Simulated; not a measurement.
## Formation energy and levels of the vacancy V_S (site 1) in SrAl2S4 (Cccm)

Aim: at which Fermi levels does V_S (site 1) in SrAl2S4 (Cccm) change its charge? The model is a cell of 56 host atoms with 1 S taken out.

Method: place-levels on PBEsol runs: charge-transition levels and formation energies with image-charge correction and potential alignment at the atomic sites.

### Step 1. Starting point

The cell holds 55 atoms: 8 Sr, 16 Al and 31 S. Its edges and angles: a = 14.695 Å, b = 11.978 Å, c = 11.937 Å, α = 75.8°, β = 52.2°, γ = 52.0°. It derives from SrAl2S4 (space group Cccm). Nearest the centre at fractional (0.324, 0.676, 0.591): Al13 at 2.25 Å, Al10 at 2.29 Å, Sr6 at 3.07 Å, Sr2 at 3.07 Å, S29 at 3.27 Å, S28 at 3.42 Å, S30 at 3.63 Å, Al12 at 3.71 Å.

Known beforehand: the electronic dielectric constant, (5.15, 4.65, 4.64), and the static one, (9.32, 8.46, 7.92), from a response run on this crystal (DFPT, PBEsol) at that run's own cell.

The cell's shortest repeat is 11.8 Å.

### Step 2. Charge states

A transition level is the Fermi level at which two charge states cost the same, so each charge needs its own total energy, at its own relaxed structure.

Random displacements of about 0.05 Å break the site symmetry at the start, so that the relaxation can reach a distorted minimum if there is one. Forces are taken at one point at (¼, ¼, ¼). The cell holds 1 electron more than the neutral one, with a uniform background that keeps it neutral on the whole. The electron count is odd, so at least one spin is unpaired; this run locks the moment at 1 μB.

The sampling was tested on the host first: at the k-points planned (1x1x1 shifted 0.25 0.25 0.25) its energy lies 0.001 eV an atom from the dense-mesh value, under the bound of 0.02 eV set for this test; that bounds the host's error, not the defect's.

One state's input; the others differ in charge, spin, start and seed, and in occupations where the table says so.

The input, qm1_M1.relax/input.yaml:

```yaml
crystal:
  lattice:
    - [0.0, 10.36681709, 10.41477452]
    - [5.91708563, 0.0, 10.41477452]
    - [5.91708563, 10.36681709, 0.0]
  atoms:
    - { symbol: Sr, position: [0.375, 0.875, 0.125] }
    - { symbol: Sr, position: [0.375, 0.875, 0.625] }
    - { symbol: Sr, position: [0.875, 0.375, 0.125] }
[... 3 atom lines left out ...]
    - { symbol: Sr, position: [0.625, 0.125, 0.375] }
[... 3 atom lines left out ...]
    - { symbol: Al, position: [0.61860939, 0.38139061, 0.11981368] }
    - { symbol: Al, position: [0.61860939, 0.38139061, 0.61981368] }
    - { symbol: Al, position: [0.38139061, 0.61860939, 0.38018632] }
    - { symbol: Al, position: [0.38139061, 0.61860939, 0.88018632] }
    - { symbol: Al, position: [0.88139061, 0.11860939, 0.38018632] }
[... 1 atom line left out ...]
    - { symbol: Al, position: [0.36981368, 0.13018632, 0.36860939] }
[... 11 atom lines left out ...]
    - { symbol: S, position: [0.17636385, 0.82363615, 0.40893283] }
    - { symbol: S, position: [0.17636385, 0.82363615, 0.90893283] }
    - { symbol: S, position: [0.67636385, 0.32363615, 0.40893283] }
[... 9 atom lines left out ...]
    - { symbol: S, position: [0.41743096, 0.91743096, 0.33256904] }
[... 4 atom lines left out ...]
    - { symbol: S, position: [0.08256904, 0.08256904, 0.66743096] }
    - { symbol: S, position: [0.58256904, 0.58256904, 0.16743096] }
    - { symbol: S, position: [0.58256904, 0.58256904, 0.66743096] }
[... 1 atom line left out ...]
    - { symbol: S, position: [0.08256904, 0.58256904, 0.66743096] }
[... 2 atom lines left out ...]
    - { symbol: S, position: [0.41743096, 0.41743096, 0.33256904] }
    - { symbol: S, position: [0.41743096, 0.41743096, 0.83256904] }
[... 1 atom line left out ...]
    - { symbol: S, position: [0.91743096, 0.91743096, 0.83256904] }
  supercell: [1, 1, 1]
  defects: [{ vacancy: 25 }]
total_charge: -1
basis:
  ecutwfc: 420
  xc_grid: 2
hamiltonian:
  xc: pbesol
kpoints:
  mp_grid: { grid: [1, 1, 1], shift: [0.25, 0.25, 0.25] }
magnetization:
  spin_polarized: true
  initial_magnetization: 1
  spin_locking: { lock_magnetization: hard }
scf:
  occupations: { method: fixed }
  max_iter: 100
output:
  forces: true
  charged_corrections: { epsilon: [5.15, 4.65, 4.64], static_epsilon: [9.32, 8.46, 7.92] }
relax:
  f_tol: 0.02
  max_steps: 80
  random_displacement: { amplitude: 0.05, seed: 2540 }
checkpoint:
  write: "../qm1_M1.relax.run"
  compress: false
  write_wavefunctions: true
  write_every: 100000
```

The run is started by

```console
$ dft run input.yaml --threads 4 --pin off --max-ram 7536MiB --backend cpu --events-out ev --progress --plain --runs-dir out
```

Defect states can disperse in a cell of this size, so the energy is taken again at a 2×2×2 shifted mesh, on the relaxed structure.

The run of this state that the levels use, under PBEsol:

The input, qm1_M1.point/input.yaml:

```yaml
crystal:
  checkpoint: "../qm1_M1.relax.run"
  host: checkpoint
total_charge: -1
basis:
  ecutwfc: 420
  xc_grid: 2
hamiltonian:
  xc: pbesol
kpoints:
  mp_grid: { grid: [2, 2, 2], shift: [0.5, 0.5, 0.5] }
magnetization:
  spin_polarized: true
  initial_magnetization: 1
  spin_locking: { lock_magnetization: hard }
scf:
  occupations: { method: fermi_dirac, width: 0.01 }
  max_iter: 100
output:
  forces: true
  eigenvalues: true
  charged_corrections:
    epsilon: [5.15, 4.65, 4.64]
    static_epsilon: [9.32, 8.46, 7.92]
    defect_position: [0.323636, 0.676364, 0.591067]
  eigenstates: { localisation: true }
  populations: true
  efg: {}
checkpoint:
  read: "../qm1_M1.relax.run"
  write: "../qm1_M1.point.run"
  compress: false
  write_wavefunctions: false
  write_every: 100000
```

Relaxations under PBEsol at one point at (¼, ¼, ¼); times on 4 threads of Arm Neoverse V1, shared host:

| charge | moment (μB) | occupations | outcome | steps | largest displacement against the far atoms (Å) | time |
| --- | --- | --- | --- | --- | --- | --- |
| −1 | 1 | fixed | converged | 10 | 0.47 | 3.8 min |
| 0 | 0 | fixed | converged | 6 | 0.25 | 65 s |
| +1 | 1 | fixed | converged | 14 | 1.16 | 5.2 min |
| +2 | 0 | fixed | converged | 11 | 1.20 | 1.8 min |

Single points under PBEsol at a 2×2×2 shifted mesh; times on 4 threads of Arm Neoverse V1, shared host:

| charge | moment (μB) | occupations | outcome | time |
| --- | --- | --- | --- | --- |
| −1 | 1 | fermi-dirac | converged | 3.1 min |
| 0 | 0 | fermi-dirac | converged | 86 s |
| +1 | 1 | fermi-dirac | converged | 2.8 min |
| +2 | 0 | fermi-dirac | converged | 88 s |

Distances (Å) from the ideal centre to the nearest atoms after relaxation with PBEsol:

| charge | moment (μB) | 1. | 2. | 3. | 4. | 5. | 6. |
| --- | --- | --- | --- | --- | --- | --- | --- |
| −1 | 1 | Al 1.88 | Al 2.04 | Sr 2.96 | Sr 3.07 | S 3.23 | S 3.33 |
| 0 | 0 | Al 2.02 | Al 2.18 | Sr 3.11 | Sr 3.12 | S 3.19 | S 3.54 |
| +1 | 1 | Al 2.02 | Sr 3.14 | Sr 3.14 | S 3.15 | S 3.37 | Al 3.41 |
| +2 | 0 | Al 2.70 | S 3.16 | Sr 3.23 | Sr 3.23 | Al 3.45 | S 3.47 |

### Step 3. place-levels, PBEsol

A charged cell interacts with its images and the background, and its potential has another zero than the host's. place-levels removes the first by a point-charge model, screened by the static dielectric constant since the ions have relaxed around the charge, and the second by comparing potentials at atoms far from the defect.

The host is a run of the defect-free crystal in the same cutoffs, grids and k-points, so that basis and sampling errors cancel in part in the differences. Its band edges come from a run of the primitive cell that searches the zone for them. The host is run in a cell of 28 atoms on a matching mesh. Chemical potentials are energies per atom of S (S12 rings, Pnnm, not the stable S8 form), run with the same functional and cutoff.

The input, levels.point.yaml:

```yaml
host:
  run: host.point.run
  levels_from: { run: edges.point.run }
states: [qm1_M1.point.run, q0.point.run, qp1_M1.point.run, qp2.point.run]
geometry_from:
  qm1_M1.point.run: qm1_M1.relax.run
  q0.point.run: q0.relax.run
  qp1_M1.point.run: qp1_M1.relax.run
  qp2.point.run: qp2.relax.run
  host.point.run: host.relax.run
chemical_potentials:
  S:
    energy: -884.879081
    dataset: "<sha256 of the dataset>"
epsilon: [5.15, 4.65, 4.64]
static_epsilon: [9.32, 8.46, 7.92]
vertical:
  - { from: qm1_M1.point.run, to: qm1_M1.point_neutral.run }
  - { from: qp1_M1.point.run, to: qp1_M1.point_neutral.run }
  - { from: qp2.point.run, to: qp2.point_neutral.run }
```

The run is started by

```console
$ dft place-levels levels.point.yaml -- --threads 4 --pin off --max-ram 7536MiB
```

Numbers of over 12 decimals in the logs are rounded to 6 here.

The log of the run:

```text
[... repeated set-up lines and file paths are left out, and long positions are rounded to six places ...]
(+2/+1) 1.213 eV above the valence edge, 2.587 eV under the conduction edge
(+1/0) 1.341 eV above the valence edge, 2.459 eV under the conduction edge
(0/-1) 3.451 eV above the valence edge, 0.349 eV under the conduction edge
formation energy of charge +2: +1.002 eV with the Fermi level at the valence edge
formation energy of charge +1: +2.215 eV with the Fermi level at the valence edge
formation energy of charge 0: +3.556 eV with the Fermi level at the valence edge
formation energy of charge -1: +7.007 eV with the Fermi level at the valence edge
vertical -1 to 0: no energy, since no alignment is typed
  the change from vertical[0].from (qm1_M1.point.run) to vertical[0].to (qm1_M1.point_neutral.run): by its potential at epsilon [5.15, 4.65, 4.64] it stands at 0.293 0.670 0.562, with an rms radius of about 3.2 Å (1.6 2.2 1.7 Å across the planes of the cell's [...]
vertical +1 to 0: no energy, since no alignment is typed
  the change from vertical[1].from (qp1_M1.point.run) to vertical[1].to (qp1_M1.point_neutral.run): by its potential at epsilon [5.15, 4.65, 4.64] it stands at 0.357 0.643 0.502, with an rms radius of about 1.7 Å (0.9 0.9 1.1 Å across the planes of the cell's [...]
vertical +2 to 0: no energy, since no alignment is typed
  the change from vertical[2].from (qp2.point.run) to vertical[2].to (qp2.point_neutral.run): by its potential at epsilon [5.15, 4.65, 4.64] it stands at 0.349 0.652 0.500, with an rms radius of about 2.6 Å (1.5 1.5 1.5 Å across the planes of the cell's [...]
  edges by pbesol of host.levels_from (edges.point.run), its mesh sampled to repeats of 31.24 Å (the valence edge +0.086 eV and the conduction edge -0.172 eV from those of the host's own run), gap 3.800 eV; the host is sampled to repeats of 23.87 Å
  the defect's cells are sampled to repeats of 23.87 Å, like sampling
  charge +2: -63852.7747 eV with its correction of +0.431 eV, at epsilon [9.32, 8.46, 7.92], aligned at sites: -0.2310 eV, mean over 18 atomic sites at or beyond 5.92 Å from the host's site at [0.3239, 0.6760, 0.5909] by the defect at [0.3236, 0.6764, [...]
  charge +1: -63847.1200 eV with its correction of +0.018 eV, at epsilon [9.32, 8.46, 7.92], aligned at sites: -0.2050 eV, mean over 18 atomic sites at or beyond 5.92 Å from the host's site at [0.3239, 0.6760, 0.5909] by the defect at [0.3236, 0.6764, [...]
  charge 0: +0.000 eV for its dipole among its images, +0.000 omitted
  charge -1: -63833.4439 eV with its correction of +0.350 eV, at epsilon [9.32, 8.46, 7.92], aligned at sites: -0.1264 eV, mean over 18 atomic sites at or beyond 5.92 Å from the host's site at [0.3239, 0.6760, 0.5909] by the defect at [0.3236, 0.6764, [...]
  of states[3] (qp2.point.run): it parts from the run that its charge is read beside by 2 carriers, of which the mean alone is read, by its potential at epsilon [5.15, 4.65, 4.64], taken for that of held ions (one typed too small widens it): that is narrow, [...]
  of states[2] (qp1_M1.point.run): its alignment with the host at atomic sites is doubtful: the mean over the far sites moves by -0.1008 eV from their farther parts to their nearer, more than 0.05 eV. [...]
  of states[1] (q0.point.run): its displacements don't fall off away from the defect: farther atoms stand 0.022 Å off the host's places. [...]
  of states[0] (qm1_M1.point.run): it parts from the run at its places by a charge that spreads by about 2.2 Å along one vector (1.6 Å or more is wide), by its potential at epsilon [5.15, 4.65, 4.64], taken for that of held ions (one typed too small widens [...]
  of vertical[0].from (qm1_M1.point.run): its displacements don't fall off away from the defect: farther atoms stand 0.024 Å off the host's places. [...]
  of vertical[0].to (qm1_M1.point_neutral.run): its displacements don't fall off away from the defect: farther atoms stand 0.024 Å off the host's places. [...]
  of vertical[1].from (qp1_M1.point.run): its displacements don't fall off away from the defect: farther atoms stand 0.06 Å off the host's places. [...]
  of vertical[1].to (qp1_M1.point_neutral.run): its displacements don't fall off away from the defect: farther atoms stand 0.06 Å off the host's places. [...]
  of vertical[2].from (qp2.point.run): its displacements don't fall off away from the defect: farther atoms stand 0.049 Å off the host's places. [...]
  of vertical[2].to (qp2.point_neutral.run): its displacements don't fall off away from the defect: farther atoms stand 0.049 Å off the host's places. [...]
```

The job ended after 0.49 s (4 threads of Arm Neoverse V1, shared host).

Under PBEsol the gap is 3.80 eV, (+2/+1) 1.21, (+1/0) 1.34, (0/−1) 3.45 eV.

Levels between the charges placed, in eV above the valence top:

|  | gap (eV) | (+2/+1) | (+1/0) | (0/−1) |
| --- | --- | --- | --- | --- |
| PBEsol | 3.80 | 1.21 | 1.34 | 3.45 |

Corrections by state:

| charge | moment (μB) | image terms and alignment (eV) | band filling (eV) | ε used | over the lowest of its charge, as the program ranks them, band filling apart (eV) |
| --- | --- | --- | --- | --- | --- |
| +2 | 0.0 | 0.431 | - | principal values (7.92, 8.46, 9.32) | 0.000 |
| +1 | 1.0 | 0.018 | - | principal values (7.92, 8.46, 9.32) | 0.000 |
| 0 | 0.0 | 0.000 | - | - | 0.000 |
| −1 | 1.0 | 0.350 | - | principal values (7.92, 8.46, 9.32) | 0.000 |

The charged structures listed were also run neutral, and place-levels reads from each pair, by the potential or the spins, how wide the charge is by which they differ; that can be the carrier of either run.

| charge | rms radius (Å) | spread where it is widest against the cell (Å) | wide from (Å) | reading |
| --- | --- | --- | --- | --- |
| +2 | 2.6 | 1.52 | 1.60 | narrow |
| +1 | 1.7 | 1.14 | 1.60 | narrow |
| −1 | 3.2 | 2.16 | 1.60 | wide |

The neutral runs of these pairs need not share the spin of the lowest neutral state, and very wide values only mean spread over the cell.

From the program's caveats on the states, each cut to its opening words:

- charge +2: it parts from the run that its charge is read beside by 2 carriers, of which the mean alone is read, by its potential at epsilon [5.15, 4.65, 4.64], taken for [...]
- charge +2: its alignment with the host at atomic sites is doubtful: the mean over the far sites moves by -0.1303 eV from their farther parts to their nearer, more than [...]
- charge +2: the far atoms show a dipole or second moment of the defect's charge, for which the correction takes or leaves out 0.428 eV: further moments aren't read, and [...]
- charge +2: its displacements don't fall off away from the defect: farther atoms stand 0.049 Å off the host's places
- charge +1 (1 μB): its alignment with the host at atomic sites is doubtful: the mean over the far sites moves by -0.1008 eV from their farther parts to their nearer, more than [...]
- charge +1 (1 μB): the far atoms show a dipole or second moment of the defect's charge, for which the correction takes or leaves out 0.465 eV: further moments aren't read, and [...]
- charge +1 (1 μB): its displacements don't fall off away from the defect: farther atoms stand 0.06 Å off the host's places
- charge 0: its displacements don't fall off away from the defect: farther atoms stand 0.022 Å off the host's places
- charge −1 (1 μB): it parts from the run at its places by a charge that spreads by about 2.2 Å along one vector (1.6 Å or more is wide), by its potential at epsilon [5.15, 4.65, [...]
- charge −1 (1 μB): the far atoms show a dipole or second moment of the defect's charge, for which the correction takes or leaves out 0.086 eV: further moments aren't read, and [...]
- charge −1 (1 μB): its displacements don't fall off away from the defect: farther atoms stand 0.024 Å off the host's places

Chemical potentials of the elements' reference phases, run alike. Formation energies (elemental references), with the Fermi level at the valence top and at the conduction bottom (gap 3.80 eV):

| charge | at valence top (eV) | at conduction bottom (eV) | correction included (eV) |
| --- | --- | --- | --- |
| +2 | 1.00 | 8.60 | 0.43 |
| +1 | 2.21 | 6.01 | 0.02 |
| 0 | 3.56 | 3.56 | 0.00 |
| −1 | 7.01 | 3.21 | 0.35 |

(Fermi level (eV), lowest formation energy (eV)): (0.00, 1.00), (0.35, 1.69), (0.69, 2.38), (1.04, 3.07), (1.38, 3.56), (1.73, 3.56), (2.07, 3.56), (2.42, 3.56), (2.76, 3.56), (3.11, 3.56), (3.45, 3.55), (3.80, 3.21)

(Part 1 of 2 ends here.)

[Logs are printed without paths, hosts, clocks, repeated set-up lines and the standing remarks that a program may print on its own settings, such as how far it seeks lower states.]

[Hosts, paths, dates, database ids (printed as entryN), source tags and the programs' standing remarks are cut or masked in the printed files.]

[Where a table of states has a column of steps, it counts the stored structures, which are thinned; the runs took as many ionic steps or more.]

[A defect's name tells the site on which it was built; relaxed atoms can leave that site.]

[For some hosts the program warned that the k-mesh of the response run may be too coarse for force constants and the static dielectric constant; such warnings are not shown here.]
